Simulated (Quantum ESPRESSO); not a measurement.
**Grüneisen parameters and expansion of ZrO2 (Fm-3m)**

Wanted: mode Grüneisen parameters of ZrO2 and a free-energy fit over volumes.

Main program and level: Quantum ESPRESSO 7.5; DFT LDA, scalar-relativistic, plane waves, GBRV ultrasoft pseudopotentials.

The database entry behind the starting cell differs from later determinations by our own check (about 0.5 % short), so it need not match the best structure at ambient conditions.

## (1) Starting point

Symmetry: Fm-3m, No. 225, cubic system. Conventional cell: a = 5.070 Å, b = 5.070 Å, c = 5.070 Å, α = 90.00°, β = 90.00°, γ = 90.00°. Zr has 8 O at 2.20 Å nearest. Nearest to O lie 4 Zr at 2.20 Å. Farther neighbours and most contacts between anions are not listed.

## (2) Probe on a coarse mesh

A cheap single point shows whether the cell is a metal or an insulator and how far it is from rest; that sets the k-mesh and the occupations of what follows.

File probe.in:

```
&CONTROL
  calculation = 'scf'
  prefix      = 'x'
  outdir      = './tmp'
  pseudo_dir  = './pseudo'
  tprnfor     = .true.
  tstress     = .true.
  verbosity   = 'high'
/
&SYSTEM
  ibrav       = 0
  nat         = 3
  ntyp        = 2
  ecutwfc     = 45.0
  ecutrho     = 270.0
  occupations = 'smearing'
  smearing    = 'gaussian'
  degauss     = 0.01
/
&ELECTRONS
  conv_thr         = 1.0d-07
  mixing_beta      = 0.7
  electron_maxstep = 100
/
ATOMIC_SPECIES
 Zr     91.2240  Zr.upf
 O      15.9990  O.upf
CELL_PARAMETERS angstrom
     0.000000000    2.535000000    2.535000000
     2.535000000    0.000000000    2.535000000
     2.535000000    2.535000000    0.000000000
ATOMIC_POSITIONS crystal
 Zr     0.000000000   0.000000000   0.000000000
 O      0.250000000   0.250000000   0.250000000
 O      0.750000000   0.750000000   0.750000000
K_POINTS automatic
 6 6 6 0 0 0
```

On the command line:

```
$ OMP_NUM_THREADS=1 mpirun -n 4 pw.x -nk 4 -in probe.in > probe.out
```

The program printed:

```text
Program PWSCF v.7.5

     This program is part of the open-source Quantum ESPRESSO suite
     for quantum simulation of materials; please cite
         "P. Giannozzi et al., J. Phys.:Condens. Matter 21 395502 (2009);
         "P. Giannozzi et al., J. Phys.:Condens. Matter 29 465901 (2017);
         "P. Giannozzi et al., J. Chem. Phys. 152 154105 (2020);
     in publications or presentations arising from this work. More details at

     Message from routine setup:
     using ibrav=0 with symmetry is DISCOURAGED, use correct ibrav instead

     G-vector sticks info
     --------------------
     sticks:   dense  smooth     PW     G-vecs:    dense   smooth      PW
     Sum         847     571    187                16457     8873    1591

     Using Slab Decomposition

     bravais-lattice index     =            0
     lattice parameter (alat)  =       6.7747  a.u.
     unit-cell volume          =     219.8672 (a.u.)^3
     number of atoms/cell      =            3
     number of atomic types    =            2
     number of electrons       =        24.00
     number of Kohn-Sham states=           16
     kinetic-energy cutoff     =      45.0000  Ry
     charge density cutoff     =     270.0000  Ry
     scf convergence threshold =      1.0E-07
     mixing beta               =       0.7000
     number of iterations used =            8  plain     mixing
     Exchange-correlation= SLA  PZ   NOGX NOGC
                           (   1   1   0   0   0   0   0)

     celldm(1)=   6.774727  celldm(2)=   0.000000  celldm(3)=   0.000000
     celldm(4)=   0.000000  celldm(5)=   0.000000  celldm(6)=   0.000000

     crystal axes: (cart. coord. in units of alat)
               a(1) = (   0.000000   0.707107   0.707107 )
               a(2) = (   0.707107   0.000000   0.707107 )
               a(3) = (   0.707107   0.707107   0.000000 )

     reciprocal axes: (cart. coord. in units 2 pi/alat)
               b(1) = ( -0.707107  0.707107  0.707107 )
               b(2) = (  0.707107 -0.707107  0.707107 )
               b(3) = (  0.707107  0.707107 -0.707107 )

     PseudoPot. # 1 for Zr read from file:
     ./pseudo/Zr.upf
     Pseudo is Ultrasoft + core correction, Zval = 12.0
     Using radial grid of  887 points,  6 beta functions with:
                l(1) =   0
                l(2) =   0
                l(3) =   1
                l(4) =   1
                l(5) =   2
                l(6) =   2
     Q(r) pseudized with  6 coefficients,  rinner =    1.200   1.200   1.200
                                                       1.200   1.200

     PseudoPot. # 2 for O  read from file:
     ./pseudo/O.upf
     Pseudo is Ultrasoft + core correction, Zval =  6.0
     Using radial grid of  737 points,  5 beta functions with:
                l(1) =   0
                l(2) =   0
                l(3) =   1
                l(4) =   1
                l(5) =   2
     Q(r) pseudized with  8 coefficients,  rinner =    0.900   0.900   0.900
                                                       0.900   0.900

     atomic species   valence    mass     pseudopotential
     Zr               12.00    91.22400     Zr( 1.00)
     O                 6.00    15.99900     O ( 1.00)

     48 Sym. Ops., with inversion, found

                                    s                        frac. trans.

      isym =  1     identity

 cryst.   s( 1) = (     1          0          0      )
                  (     0          1          0      )
                  (     0          0          1      )

 cart.    s( 1) = (  1.0000000 -0.0000000  0.0000000 )
                  ( -0.0000000  1.0000000  0.0000000 )
                  ( -0.0000000  0.0000000  1.0000000 )

      isym =  2     180 deg rotation - cart. axis [0,0,1]

 cryst.   s( 2) = (     0          1         -1      )
                  (     1          0         -1      )
                  (     0          0         -1      )

 cart.    s( 2) = ( -1.0000000  0.0000000  0.0000000 )
                  (  0.0000000 -1.0000000  0.0000000 )
                  (  0.0000000 -0.0000000  1.0000000 )

      isym =  3     180 deg rotation - cart. axis [0,1,0]

 cryst.   s( 3) = (     0         -1          1      )
                  (     0         -1          0      )
                  (     1         -1          0      )

 cart.    s( 3) = ( -1.0000000 -0.0000000 -0.0000000 )
                  (  0.0000000  1.0000000 -0.0000000 )
                  (  0.0000000  0.0000000 -1.0000000 )

      isym =  4     180 deg rotation - cart. axis [1,0,0]

 cryst.   s( 4) = (    -1          0          0      )
                  (    -1          0          1      )
                  (    -1          1          0      )

 cart.    s( 4) = (  1.0000000  0.0000000 -0.0000000 )
                  ( -0.0000000 -1.0000000 -0.0000000 )
                  ( -0.0000000 -0.0000000 -1.0000000 )

      isym =  5     180 deg rotation - cart. axis [1,1,0]

 cryst.   s( 5) = (    -1          0          1      )
[...]
cart.    s( 5) = ( -0.0000000  1.0000000 -0.0000000 )
[...]
isym =  6     180 deg rotation - cart. axis [1,-1,0]

 cryst.   s( 6) = (     0         -1          0      )
[...]
cart.    s( 6) = (  0.0000000 -1.0000000 -0.0000000 )
[...]
isym =  7      90 deg rotation - cart. axis [0,0,-1]

 cryst.   s( 7) = (     0          1          0      )
[...]
cart.    s( 7) = (  0.0000000  1.0000000  0.0000000 )
[...]
isym =  8      90 deg rotation - cart. axis [0,0,1]

 cryst.   s( 8) = (     1          0         -1      )
[...]
cart.    s( 8) = ( -0.0000000 -1.0000000  0.0000000 )
[...]
isym =  9     180 deg rotation - cart. axis [1,0,1]

 cryst.   s( 9) = (    -1          1          0      )
[...]
cart.    s( 9) = (  0.0000000  0.0000000  1.0000000 )
[...]
isym = 10     180 deg rotation - cart. axis [-1,0,1]

 cryst.   s(10) = (     0          0         -1      )
[...]
cart.    s(10) = ( -0.0000000  0.0000000 -1.0000000 )
[...]
isym = 11      90 deg rotation - cart. axis [0,1,0]

 cryst.   s(11) = (     0          0          1      )
[...]
cart.    s(11) = ( -0.0000000 -0.0000000  1.0000000 )
[...]
isym = 12      90 deg rotation - cart. axis [0,-1,0]

 cryst.   s(12) = (     1         -1          0      )
[...]
cart.    s(12) = (  0.0000000 -0.0000000 -1.0000000 )
[...]
1.0000   1.0000   1.0000   1.0000   0.0000   0.0000   0.0000   0.0000

          k =-0.3536-0.3536 0.3536 (  1104 PWs)   bands (ev):

   -35.6897 -14.3616 -13.7028 -13.7028  -4.8787  -3.5325   7.7516   7.7516
     9.4879   9.5595  10.4107  10.4107  16.0371  16.0371  18.3285  20.6893

     occupation numbers
     1.0000   1.0000   1.0000   1.0000   1.0000   1.0000   1.0000   1.0000
     1.0000   1.0000   1.0000   1.0000   0.0000   0.0000   0.0000   0.0000

          k = 0.2357 0.0000-0.0000 (  1130 PWs)   bands (ev):

[...]
occupation numbers
[...]
k = 0.3536 0.1179-0.1179 (  1115 PWs)   bands (ev):

[...]
occupation numbers
[...]
k =-0.2357-0.4714 0.4714 (  1115 PWs)   bands (ev):

[...]
occupation numbers
[...]
k =-0.1179-0.3536 0.3536 (  1126 PWs)   bands (ev):

[...]
occupation numbers
[...]
k = 0.0000-0.2357 0.2357 (  1127 PWs)   bands (ev):

[...]
occupation numbers
[...]
k = 0.4714 0.0000-0.0000 (  1118 PWs)   bands (ev):

[...]
occupation numbers
[...]
k =-0.1179-0.5893 0.5893 (  1114 PWs)   bands (ev):

[...]
occupation numbers
[...]
k =-0.0000-0.4714 0.4714 (  1125 PWs)   bands (ev):

[...]
occupation numbers
[...]
k =-0.7071 0.0000 0.0000 (  1106 PWs)   bands (ev):

[...]
occupation numbers
[...]
k =-0.2357-0.4714 0.7071 (  1124 PWs)   bands (ev):

[...]
occupation numbers
[...]
k =-0.1179-0.3536 0.5893 (  1120 PWs)   bands (ev):

   -35.6769 -14.2028 -14.0286 -13.7779  -4.2378  -3.9048   7.2704   7.6588
     9.0344   9.8302  10.9387  11.3101  16.2721  16.5687  18.4409  19.0612

     occupation numbers
     1.0000   1.0000   1.0000   1.0000   1.0000   1.0000   1.0000   1.0000
     1.0000   1.0000   1.0000   1.0000   0.0000   0.0000   0.0000   0.0000

          k =-0.7071 0.2357 0.0000 (  1126 PWs)   bands (ev):

   -35.6726 -14.2757 -13.9777 -13.8212  -4.2397  -3.8174   6.5782   7.9999
     9.2563  10.0860  10.6421  11.9285  16.2383  16.7545  18.2483  18.8843

     occupation numbers
     1.0000   1.0000   1.0000   1.0000   1.0000   1.0000   1.0000   1.0000
     1.0000   1.0000   1.0000   1.0000   0.0000   0.0000   0.0000   0.0000

     the Fermi energy is    13.6016 ev

!    total energy              =    -164.35810070 Ry
     estimated scf accuracy    <       0.00000004 Ry
     smearing contrib. (-TS)   =      -0.00000000 Ry
     internal energy E=F+TS    =    -164.35810070 Ry

     The total energy is F=E-TS. E is the sum of the following terms:
     one-electron contribution =     -23.19698021 Ry
     hartree contribution      =      26.77959447 Ry
     xc contribution           =     -32.28049707 Ry
     ewald contribution        =    -135.66021789 Ry

     convergence has been achieved in   8 iterations

     negative rho (up, down):  6.475E-02 0.000E+00

     Forces acting on atoms (cartesian axes, Ry/au):

     atom    1 type  1   force =     0.00000000   -0.00000000   -0.00000000
     atom    2 type  2   force =     0.00000000    0.00000000    0.00000000
     atom    3 type  2   force =     0.00000000   -0.00000000    0.00000000
     The non-local contrib.  to forces
     atom    1 type  1   force =     0.00000000   -0.00000000   -0.00000000
     atom    2 type  2   force =     0.00000000    0.00000000    0.00000000
     atom    3 type  2   force =     0.00000000   -0.00000000   -0.00000000
     The ionic contribution  to forces
     atom    1 type  1   force =     0.00000000    0.00000000    0.00000000
     atom    2 type  2   force =     0.00000000    0.00000000    0.00000000
     atom    3 type  2   force =    -0.00000000    0.00000000    0.00000000
     The local contribution  to forces
     atom    1 type  1   force =    -0.00000000    0.00000000    0.00000000
     atom    2 type  2   force =    -0.00000000   -0.00000000   -0.00000000
     atom    3 type  2   force =    -0.00000000   -0.00000000   -0.00000000
     The core correction contribution to forces
     atom    1 type  1   force =    -0.00000000    0.00000000    0.00000000
     atom    2 type  2   force =    -0.00000000   -0.00000000   -0.00000000
     atom    3 type  2   force =    -0.00000000   -0.00000000   -0.00000000
     The Hubbard contrib.    to forces
     atom    1 type  1   force =     0.00000000    0.00000000    0.00000000
     atom    2 type  2   force =     0.00000000    0.00000000    0.00000000
     atom    3 type  2   force =     0.00000000    0.00000000    0.00000000
     The SCF correction term to forces
     atom    1 type  1   force =    -0.00000000    0.00000000    0.00000000
     atom    2 type  2   force =    -0.00000000   -0.00000000   -0.00000000
     atom    3 type  2   force =     0.00000000    0.00000000    0.00000000

     Total force =     0.000000     Total SCF correction =     0.000000

     Computing stress (Cartesian axis) and pressure

     negative rho (up, down):  6.475E-02 0.000E+00
          total   stress  (Ry/bohr**3)                   (kbar)     P=      -62.91
  -0.00042766  -0.00000000  -0.00000000          -62.91       -0.00       -0.00
  -0.00000000  -0.00042766  -0.00000000           -0.00      -62.91       -0.00
  -0.00000000  -0.00000000  -0.00042766           -0.00       -0.00      -62.91

     kinetic stress (kbar)  25484.57     -0.00     -0.00
                               -0.00  25484.57     -0.00
                               -0.00     -0.00  25484.57

     local   stress (kbar)  -6002.32     -0.00     -0.00
                               -0.00  -6002.32     -0.00
                               -0.00     -0.00  -6002.32

     nonloc. stress (kbar)  11017.40      0.00      0.00
                                0.00  11017.40      0.00
                                0.00      0.00  11017.40

     hartree stress (kbar)   5972.41      0.00     -0.00
                                0.00   5972.41      0.00
                               -0.00      0.00   5972.41

     exc-cor stress (kbar)  -1689.24      0.00      0.00
                                0.00  -1689.24      0.00
                                0.00      0.00  -1689.24

     corecor stress (kbar)  -4590.63      0.00     -0.00
                                0.00  -4590.63     -0.00
                               -0.00     -0.00  -4590.63

     ewald   stress (kbar) -30255.09      0.00     -0.00
                                0.00 -30255.09      0.00
                               -0.00      0.00 -30255.09

     hubbard stress (kbar)      0.00      0.00      0.00
                                0.00      0.00      0.00
                                0.00      0.00      0.00

     DFT-D   stress (kbar)      0.00      0.00      0.00
[...]
XDM     stress (kbar)      0.00      0.00      0.00
[...]
dft-nl  stress (kbar)      0.00      0.00      0.00
                                0.00      0.00      0.00
                                0.00      0.00      0.00

     TS-vdW  stress (kbar)      0.00      0.00      0.00
                                0.00      0.00      0.00
                                0.00      0.00      0.00

     MDB     stress (kbar)      0.00      0.00      0.00
                                0.00      0.00      0.00
                                0.00      0.00      0.00

     3D-RISM stress (kbar)      0.00      0.00      0.00
                                0.00      0.00      0.00
                                0.00      0.00      0.00

     Writing all to output data dir ./tmp/x.save/ :
     XML data file, charge density, pseudopotentials, collected wavefunctions

   JOB DONE.
```

The job ended after 2.4 s (4 MPI ranks of Arm Neoverse V2, shared host).

A gap read on the k-mesh alone can miss the band edges.

Numbers from this step:

- volume per atom: 10.86 Å³
- pressure: -6.291 GPa
- gap on the k-mesh: 3.284 eV

The start is under -6.3 GPa at this level and looks like an insulator or semiconductor on this mesh.

(Part 1 of 8 ends here.)

[Logs are printed without paths, hosts, clocks, repeated set-up lines and the standing remarks that a program may print on its own settings, such as how far it seeks lower states.]

[Hosts, paths, dates, database ids (printed as entryN), source tags and the programs' standing remarks are cut or masked in the printed files.]

[A step with changed settings may run another functional than the one named; its input shows which.]

[Of the runs on displaced cells, only some may be shown.]
